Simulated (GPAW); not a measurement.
# KAgF3 (Cmmm): the Ag L₃ absorption edge

Aim: the dependence of the Ag L₃ near-edge features of KAgF3 (Cmmm) on volume.

Main program and level: GPAW 26.7.0; X-ray absorption from dipole matrix elements to empty bands, plane-wave PAW PBE.

This is a report of a sequence of runs, with most program output left out.

## (1) The starting structure

Symmetry: Cmmm, No. 65, orthorhombic system. Conventional cell: a = 6.186 Å, b = 6.270 Å, c = 4.150 Å, α = 90.00°, β = 90.00°, γ = 90.00°. Nearest to Ag lie 6 F at 2.08 to 2.20 Å. Nearest to K lie 12 F at 3.03 to 3.13 Å. Nearest to F lie 2 Ag at 2.08 Å and 4 K at 3.09 to 3.13 Å. Nearest to F lie 2 Ag at 2.20 Å and 4 K at 3.03 Å. Farther neighbours and most contacts between anions are not listed.

Structure file:

```
Ag K F
1.0
     3.09300   -3.13500    0.00000
     3.09300    3.13500    0.00000
     0.00000    0.00000    4.15000
Ag K F
1 1 3
Direct
  0.50000 0.50000 0.00000
  0.00000 0.00000 0.50000
  0.50000 0.50000 0.50000
  0.00000 0.50000 0.00000
  0.50000 0.00000 0.00000
```

## (2) The field without a hole

The ground state comes first: it tells whether the system has a gap, which decides how the excited electron is treated.

Contents of scf.py:

```python
import numpy as np
from ase import Atoms
from ase.parallel import parprint, paropen
from gpaw import GPAW, PW, FermiDirac, Mixer, MixerDif, setup_paths
from gpaw.test import gen
setup_paths.insert(0, '.')
gen('Ag', name='nch2p', xcname='PBE', corehole=(2, 1, 0), write_xml=True)
from gpaw.mpi import world
world.barrier()

atoms = Atoms('AgKF3',
    cell=[[3.093, -3.135, 0],
     [3.093, 3.135, 0],
     [0, 0, 4.15]],
    scaled_positions=[[0.5, 0.5, 0],
     [0, 0, 0.5],
     [0.5, 0.5, 0.5],
     [0, 0.5, 0],
     [0.5, 0, 0]],
    pbc=True)
atoms.calc = calc = GPAW(legacy_gpaw=True, mode=PW(500), xc='PBE', setups={0: 'nch2p'},
    kpts={'size': (6, 6, 6), 'gamma': True}, occupations=FermiDirac(0.05),
    charge=0, mixer=Mixer(0.1, 5, 50), maxiter=150,
    convergence={'density': 0.0001}, txt='scf.txt')
energy = atoms.get_potential_energy() + calc.get_reference_energy()
ef = calc.get_fermi_level()
out = dict(energy=energy, fermi=ef, forces=atoms.get_forces().tolist())
parprint(f'all-electron energy {energy:.4f} eV, Fermi level {ef:.4f} eV')
ev = np.array([[calc.get_eigenvalues(k, s) for k in range(len(calc.get_ibz_k_points()))] for s in range(calc.get_number_of_spins())])
out['homo'], out['lumo'], out['counts'] = ev[ev < ef].max(), ev[ev > ef].min(), sorted(set((ev < ef).sum((0, 2)).tolist()))
out['filled'] = (ev[:, 0] < ef).sum(1).tolist()
import json
with paropen('out.json', 'w') as f:
    json.dump(out, f)
```

Launch:

```bash
> OMP_NUM_THREADS=1 mpirun -n 2 gpaw python scf.py
```

It took 42 s on 2 MPI ranks of Arm Neoverse V1, shared host; peak memory 0.23 GiB; 84 s of CPU time.

The mesh shows no gap, so the system is treated as a metal and the core electron is put at the Fermi level (neutral cell).

## (3) Supercell without a hole, the energy reference

The photon energy needs a difference of total energies, so the cell and mesh of the coming hole run are first run without a hole.

scf.py, as its differences from that of step 2:

```diff
@@ -10,14 +10,19 @@
 
-atoms = Atoms('AgKF3',
-    cell=[[3.093, -3.135, 0],
-     [3.093, 3.135, 0],
-     [0, 0, 4.15]],
-    scaled_positions=[[0.5, 0.5, 0],
-     [0, 0, 0.5],
-     [0.5, 0.5, 0.5],
-     [0, 0.5, 0],
-     [0.5, 0, 0]],
+atoms = Atoms('Ag2K2F6',
+    cell=[[3.093, -3.135, 4.15],
+     [3.093, 3.135, 4.15],
+     [-3.093, -3.135, 4.15]],
+    scaled_positions=[[0.5, 0, 0.5],
+     [0.5, 0.5, 0],
+     [0, 0.25, 0.25],
+     [0, 0.75, 0.75],
+     [0.5, 0.25, 0.75],
+     [0.5, 0.75, 0.25],
+     [0, 0.25, 0.75],
+     [0, 0.75, 0.25],
+     [0.5, 0.75, 0.75],
+     [0.5, 0.25, 0.25]],
     pbc=True)
 atoms.calc = calc = GPAW(legacy_gpaw=True, mode=PW(500), xc='PBE', setups={0: 'nch2p'},
-    kpts={'size': (6, 6, 6), 'gamma': True}, occupations=FermiDirac(0.05),
+    kpts={'size': (4, 4, 4), 'gamma': True}, occupations=FermiDirac(0.1),
     charge=0, mixer=Mixer(0.1, 5, 50), maxiter=150,
```

The job ended after 55 s (2 MPI ranks; peak memory 0.3 GiB; 1.8 min of CPU time).

Reference energy: -338281.186 eV with the cores included.

## (4) Spectrum with XCH, Ag atom 1

The holes are 6.1 Å apart. In GPAW the data set carries the hole's charge, so charge=0 means a charged cell and charge=-1 a neutral one. The excited electron is kept in the cell, where it fills the lowest empty states and screens the hole. After the field has converged, empty bands are computed with the density fixed and the dipole matrix elements are summed.

The absorber has 2 F at 2.08 Å and 4 F at 2.20 Å (distorted octahedral, site symmetry mmm).

Contents of xas.py:

```python
import numpy as np
from ase import Atoms
from ase.parallel import parprint, paropen
from gpaw import GPAW, PW, FermiDirac, Mixer, MixerDif, setup_paths
from gpaw.test import gen
setup_paths.insert(0, '.')
gen('Ag', name='fch2p', xcname='PBE', corehole=(2, 1, 1), write_xml=True)
from gpaw.mpi import world
world.barrier()

atoms = Atoms('Ag2K2F6',
    cell=[[3.093, -3.135, 4.15],
     [3.093, 3.135, 4.15],
     [-3.093, -3.135, 4.15]],
    scaled_positions=[[0.5, 0, 0.5],
     [0.5, 0.5, 0],
     [0, 0.25, 0.25],
     [0, 0.75, 0.75],
     [0.5, 0.25, 0.75],
     [0.5, 0.75, 0.25],
     [0, 0.25, 0.75],
     [0, 0.75, 0.25],
     [0.5, 0.75, 0.75],
     [0.5, 0.25, 0.25]],
    pbc=True)
atoms.calc = calc = GPAW(legacy_gpaw=True, mode=PW(500), xc='PBE', setups={0: 'fch2p'},
    kpts={'size': (4, 4, 4), 'gamma': True}, occupations=FermiDirac(0.1),
    charge=-1, mixer=Mixer(0.1, 5, 50), maxiter=150,
    convergence={'density': 0.0001}, txt='scf.txt')
energy = atoms.get_potential_energy() + calc.get_reference_energy()
ef = calc.get_fermi_level()
out = dict(energy=energy, fermi=ef, forces=atoms.get_forces().tolist())
parprint(f'all-electron energy {energy:.4f} eV, Fermi level {ef:.4f} eV')
ev = np.array([[calc.get_eigenvalues(k, s) for k in range(len(calc.get_ibz_k_points()))] for s in range(calc.get_number_of_spins())])
out['homo'], out['lumo'], out['counts'] = ev[ev < ef].max(), ev[ev > ef].min(), sorted(set((ev < ef).sum((0, 2)).tolist()))
out['filled'] = (ev[:, 0] < ef).sum(1).tolist()

from ase.units import Ha
from gpaw.xas import dipole_matrix_elements
nb = int(calc.get_number_of_electrons() / 2) + 99
top, nb = nb, nb + 8 + nb // 12
nscf = calc.fixed_density(kpts={'size': (4, 4, 4), 'gamma': True}, nbands=nb,
    convergence={'bands': top, 'eigenstates': 1e-5}, maxiter=60, txt='nscf.txt')
cell = atoms.cell.array
ops = [cell.T @ U.T @ np.linalg.inv(cell.T) for U in nscf.wfs.kd.symmetry.op_scc]
E = np.arange(-6, 34, 0.1)
fwhm = np.interp(E, [4, 25], [2.4, 3.5])
Y, X, zero, highest = 0, 0, 1e9, 1e9
for spin in range(nscf.get_number_of_spins()):
    wfs = nscf.wfs
    A = dipole_matrix_elements(wfs.setups[0])
    eps = np.zeros((wfs.kd.nibzkpts, nb))
    d = np.zeros((3, A.shape[1], wfs.kd.nibzkpts, nb), complex)
    for kpt in wfs.kpt_u:
        if kpt.s == spin and 0 in kpt.P_ani:
            eps[kpt.k] = kpt.eps_n * Ha
            d[:, :, kpt.k] = (kpt.weight * wfs.nspins / 2) ** 0.5 * np.inner(A, kpt.P_ani[0])
    world.sum(eps)
    world.sum(d)
    T = np.einsum('amkn,bmkn->abkn', d, d.conj()).real
    T = sum(np.einsum('ai,ijkn,bj->abkn', R, T, R) for R in ops) / len(ops)
    empty = eps > ef
    zero, highest = min(zero, eps[empty].min()), min(highest, eps[:, top - 1].min())
    lines = [(eps, T, empty)] if spin == 0 else lines + [(eps, T, empty)]
for eps, T, empty in lines:
    f = np.einsum('aakn->akn', T).reshape(3, -1)
    x = eps.ravel() - zero
    w = np.interp(x, E, fwhm) / 2.35482
    g = np.exp(-0.5 * ((E[:, None] - x) / w) ** 2) / (w * (2 * np.pi) ** 0.5)
    Y = Y + (f * empty.ravel()) @ g.T
    X = X + (f * ~empty.ravel()) @ g.T
out.update(E=E.round(2).tolist(), xas=Y.tolist(), xes=X.tolist(), zero=zero, valid=highest - zero, nk=len(eps), nb=nb)
for i in range(0, len(E), 10):
    parprint(f'{E[i]:7.2f}', *(f'{v:10.3e}' for v in Y[:, i]))
import json
with paropen('out.json', 'w') as f:
    json.dump(out, f)
```

Launch:

```bash
> OMP_NUM_THREADS=1 mpirun -n 2 gpaw python xas.py
```

Elapsed: 3.2 min, on 2 MPI ranks; peak memory 0.48 GiB.

The Ag L₃ spectrum, Ag atom 1, excited-electron core hole (neutral cell) (energy from the lowest empty level; intensity scaled to a mean of 1 over the first 20 eV; polarised curves are means over the symmetry-equivalent atoms):

| E (eV) | isotropic | ε ∥ x | ε ∥ y | ε ∥ z |
| --- | --- | --- | --- | --- |
| -2.0 | 0.10 | 0.07 | 0.07 | 0.15 |
| -1.0 | 0.45 | 0.32 | 0.33 | 0.69 |
| 0.0 | 0.79 | 0.57 | 0.58 | 1.22 |
| 1.0 | 0.55 | 0.39 | 0.40 | 0.85 |
| 2.0 | 0.17 | 0.14 | 0.14 | 0.24 |
| 3.0 | 0.11 | 0.15 | 0.13 | 0.06 |
| 4.0 | 0.22 | 0.30 | 0.27 | 0.10 |
| 5.0 | 0.33 | 0.44 | 0.39 | 0.16 |
| 6.0 | 0.37 | 0.47 | 0.42 | 0.21 |
| 7.0 | 0.40 | 0.48 | 0.44 | 0.28 |
| 8.0 | 0.57 | 0.66 | 0.62 | 0.43 |
| 9.0 | 0.76 | 0.86 | 0.83 | 0.59 |
| 10.0 | 0.76 | 0.83 | 0.84 | 0.62 |
| 11.0 | 0.71 | 0.76 | 0.77 | 0.61 |
| 12.0 | 0.82 | 0.85 | 0.86 | 0.76 |
| 13.0 | 0.96 | 0.97 | 0.97 | 0.94 |
| 14.0 | 1.04 | 1.03 | 1.04 | 1.05 |
| 15.0 | 1.32 | 1.32 | 1.33 | 1.31 |
| 16.0 | 2.00 | 2.02 | 2.02 | 1.95 |
| 17.0 | 2.68 | 2.71 | 2.71 | 2.63 |
| 18.0 | 2.74 | 2.75 | 2.74 | 2.71 |
| 19.0 | 2.24 | 2.25 | 2.22 | 2.24 |
| 20.0 | 1.73 | 1.74 | 1.72 | 1.74 |
| 21.0 | 1.46 | 1.47 | 1.46 | 1.44 |
| 22.0 | 1.40 | 1.41 | 1.42 | 1.36 |
| 23.0 | 1.52 | 1.54 | 1.56 | 1.46 |
| 24.0 | 1.80 | 1.84 | 1.87 | 1.69 |
| 25.0 | 2.15 | 2.24 | 2.25 | 1.96 |
| 26.0 | 2.45 | 2.58 | 2.60 | 2.17 |
| 27.0 | 2.71 | 2.85 | 2.87 | 2.39 |
| 28.0 | 3.02 | 3.14 | 3.18 | 2.74 |
| 29.0 | 3.39 | 3.46 | 3.50 | 3.22 |
| 30.0 | 3.70 | 3.70 | 3.70 | 3.70 |
| 31.0 | 3.81 | 3.75 | 3.70 | 3.98 |
| 32.0 | 3.60 | 3.52 | 3.43 | 3.85 |

Main maxima below 30 eV (height): 0.2 eV (0.79), 9.4 eV (0.79) and 17.6 eV (2.81). At an L edge the dipole rule selects empty d (and weakly s) states on the absorber, and this run shows no strong white line at the onset.

The energy difference (zero at 3395 eV) isn't read as a photon energy: for so heavy an absorber the terms left out (core spin–orbit splitting, the hole's spin, the functional's error) amount to tens of eV or more.

## (5) Supercell without a hole, the energy reference

The cell changes for the next run, so it gets a reference energy of its own.

The cell differs from the one that the last finished run ended in (a 6.051 → 5.990 Å, b 6.051 → 5.990 Å, c 6.051 → 5.990 Å).

scf.py, as its differences from that of step 3:

```diff
@@ -11,5 +11,5 @@
 atoms = Atoms('Ag2K2F6',
-    cell=[[3.093, -3.135, 4.15],
-     [3.093, 3.135, 4.15],
-     [-3.093, -3.135, 4.15]],
+    cell=[[3.06175544, -3.10333117, 4.10807794],
+     [3.06175544, 3.10333117, 4.10807794],
+     [-3.06175544, -3.10333117, 4.10807794]],
     scaled_positions=[[0.5, 0, 0.5],
```

Launch:

```bash
> OMP_NUM_THREADS=1 mpirun -n 2 gpaw python scf.py
```

The job ended after 58 s (2 MPI ranks; peak memory 0.3 GiB; 1.9 min of CPU time).

Reference energy: -338281.039 eV with the cores included.

## (6) Spectrum with XCH, Ag atom 1

Shorter bonds are expected to push antibonding states and scattering resonances up, and longer ones down; the cell is scaled to test that.

Changed against the first core-hole run: volume scale from 1 to 0.97.

xas.py, as its differences from that of step 4:

```diff
@@ -11,5 +11,5 @@
 atoms = Atoms('Ag2K2F6',
-    cell=[[3.093, -3.135, 4.15],
-     [3.093, 3.135, 4.15],
-     [-3.093, -3.135, 4.15]],
+    cell=[[3.06175544, -3.10333117, 4.10807794],
+     [3.06175544, 3.10333117, 4.10807794],
+     [-3.06175544, -3.10333117, 4.10807794]],
     scaled_positions=[[0.5, 0, 0.5],
@@ -39,3 +39,3 @@
 from gpaw.xas import dipole_matrix_elements
-nb = int(calc.get_number_of_electrons() / 2) + 99
+nb = int(calc.get_number_of_electrons() / 2) + 96
 top, nb = nb, nb + 8 + nb // 12
```

Launch:

```bash
> OMP_NUM_THREADS=1 mpirun -n 2 gpaw python xas.py
```

The job ended after 3.2 min (2 MPI ranks; peak memory 0.47 GiB; 6.3 min of CPU time).

| E (eV) | first run | this run |
| --- | --- | --- |
| -2.0 | 0.10 | 0.10 |
| -1.0 | 0.45 | 0.46 |
| 0.0 | 0.79 | 0.82 |
| 1.0 | 0.55 | 0.57 |
| 2.0 | 0.17 | 0.18 |
| 3.0 | 0.11 | 0.11 |
| 4.0 | 0.22 | 0.21 |
| 5.0 | 0.33 | 0.32 |
| 6.0 | 0.37 | 0.36 |
| 7.0 | 0.40 | 0.41 |
| 8.0 | 0.57 | 0.58 |
| 9.0 | 0.76 | 0.78 |
| 10.0 | 0.76 | 0.77 |
| 11.0 | 0.71 | 0.71 |
| 12.0 | 0.82 | 0.83 |
| 13.0 | 0.96 | 0.98 |
| 14.0 | 1.04 | 1.06 |
| 15.0 | 1.32 | 1.30 |
| 16.0 | 2.00 | 1.94 |
| 17.0 | 2.68 | 2.64 |
| 18.0 | 2.74 | 2.73 |
| 19.0 | 2.24 | 2.26 |
| 20.0 | 1.73 | 1.74 |
| 21.0 | 1.46 | 1.45 |
| 22.0 | 1.40 | 1.35 |
| 23.0 | 1.52 | 1.43 |
| 24.0 | 1.80 | 1.67 |
| 25.0 | 2.15 | 2.01 |
| 26.0 | 2.45 | 2.31 |
| 27.0 | 2.71 | 2.55 |
| 28.0 | 3.02 | 2.81 |
| 29.0 | 3.39 | 3.16 |
| 30.0 | 3.70 | 3.51 |
| 31.0 | 3.81 | 3.72 |
| 32.0 | 3.60 | 3.69 |

The scaled spectrum changes by 5 % r.m.s. The highest intensity below 24 eV stays at 17.6 eV.

The photon energy of the zero moves by +0.07 eV.

## (7) Reference energy of the supercell

The cell differs from the one that the last finished run ended in (a 5.990 → 6.111 Å, b 5.990 → 6.111 Å, c 5.990 → 6.111 Å).

scf.py, as its differences from that of step 5:

```diff
@@ -11,5 +11,5 @@
 atoms = Atoms('Ag2K2F6',
-    cell=[[3.06175544, -3.10333117, 4.10807794],
-     [3.06175544, 3.10333117, 4.10807794],
-     [-3.06175544, -3.10333117, 4.10807794]],
+    cell=[[3.12362575, -3.16604162, 4.19109178],
+     [3.12362575, 3.16604162, 4.19109178],
+     [-3.12362575, -3.16604162, 4.19109178]],
     scaled_positions=[[0.5, 0, 0.5],
```

Launch:

```bash
> OMP_NUM_THREADS=1 mpirun -n 2 gpaw python scf.py
```

Elapsed: 64 s, on 2 MPI ranks; peak memory 0.3 GiB; 2.1 min of CPU time.

Reference energy: -338281.272 eV with the cores included.

## (8) Spectrum with XCH, Ag atom 1

Changed against the first core-hole run: volume scale from 1 to 1.03.

xas.py, as its differences from that of step 6:

```diff
@@ -11,5 +11,5 @@
 atoms = Atoms('Ag2K2F6',
-    cell=[[3.06175544, -3.10333117, 4.10807794],
-     [3.06175544, 3.10333117, 4.10807794],
-     [-3.06175544, -3.10333117, 4.10807794]],
+    cell=[[3.12362575, -3.16604162, 4.19109178],
+     [3.12362575, 3.16604162, 4.19109178],
+     [-3.12362575, -3.16604162, 4.19109178]],
     scaled_positions=[[0.5, 0, 0.5],
@@ -39,3 +39,3 @@
 from gpaw.xas import dipole_matrix_elements
-nb = int(calc.get_number_of_electrons() / 2) + 96
+nb = int(calc.get_number_of_electrons() / 2) + 102
 top, nb = nb, nb + 8 + nb // 12
```

Launch:

```bash
> OMP_NUM_THREADS=1 mpirun -n 2 gpaw python xas.py
```

Run time: 3.3 min. Hardware: 2 MPI ranks; peak memory 0.49 GiB.

| E (eV) | first run | this run |
| --- | --- | --- |
| -2.0 | 0.10 | 0.09 |
| -1.0 | 0.45 | 0.43 |
| 0.0 | 0.79 | 0.76 |
| 1.0 | 0.55 | 0.52 |
| 2.0 | 0.17 | 0.17 |
| 3.0 | 0.11 | 0.12 |
| 4.0 | 0.22 | 0.24 |
| 5.0 | 0.33 | 0.34 |
| 6.0 | 0.37 | 0.37 |
| 7.0 | 0.40 | 0.39 |
| 8.0 | 0.57 | 0.55 |
| 9.0 | 0.76 | 0.74 |
| 10.0 | 0.76 | 0.76 |
| 11.0 | 0.71 | 0.71 |
| 12.0 | 0.82 | 0.82 |
| 13.0 | 0.96 | 0.94 |
| 14.0 | 1.04 | 1.03 |
| 15.0 | 1.32 | 1.34 |
| 16.0 | 2.00 | 2.05 |
| 17.0 | 2.68 | 2.73 |
| 18.0 | 2.74 | 2.74 |
| 19.0 | 2.24 | 2.22 |
| 20.0 | 1.73 | 1.72 |
| 21.0 | 1.46 | 1.48 |
| 22.0 | 1.40 | 1.45 |
| 23.0 | 1.52 | 1.62 |
| 24.0 | 1.80 | 1.94 |
| 25.0 | 2.15 | 2.29 |
| 26.0 | 2.45 | 2.59 |
| 27.0 | 2.71 | 2.88 |
| 28.0 | 3.02 | 3.24 |
| 29.0 | 3.39 | 3.60 |
| 30.0 | 3.70 | 3.84 |
| 31.0 | 3.81 | 3.82 |
| 32.0 | 3.60 | 3.41 |

Against the first run the r.m.s. difference is 5 %. The highest intensity below 24 eV goes from 17.6 eV (2.81) to 17.4 eV (2.83).

The photon energy of the zero moves by -0.06 eV.

## (9) Supercell without a hole, the energy reference

The cell differs from the one that the last finished run ended in (a 6.111 → 6.228 Å, b 6.111 → 6.228 Å, c 6.111 → 6.228 Å).

scf.py, as its differences from that of step 7:

```diff
@@ -11,5 +11,5 @@
 atoms = Atoms('Ag2K2F6',
-    cell=[[3.12362575, -3.16604162, 4.19109178],
-     [3.12362575, 3.16604162, 4.19109178],
-     [-3.12362575, -3.16604162, 4.19109178]],
+    cell=[[3.18313765, -3.22636163, 4.27094124],
+     [3.18313765, 3.22636163, 4.27094124],
+     [-3.18313765, -3.22636163, 4.27094124]],
     scaled_positions=[[0.5, 0, 0.5],
```

Launch:

```bash
> OMP_NUM_THREADS=1 mpirun -n 2 gpaw python scf.py
```

Elapsed: 98 s, on 2 MPI ranks; peak memory 0.32 GiB; 3.3 min of CPU time.

Reference energy: -338281.257 eV with the cores included.

[end of part 1 of 2]

[Logs are printed without paths, hosts, clocks, repeated set-up lines and the standing remarks that a program may print on its own settings, such as how far it seeks lower states.]

[Hosts, paths, dates, database ids (printed as entryN), source tags and the programs' standing remarks are cut or masked in the printed files.]

[Lists of maxima count a maximum above −3 eV only where it reaches 4 % of the highest in the window and stands out from its surroundings by 2 % of it (1.5 % where it reaches 55 %); shoulders and weaker maxima are passed over, and of the rest the first, up to two pre-edge ones and the few strongest are named.]
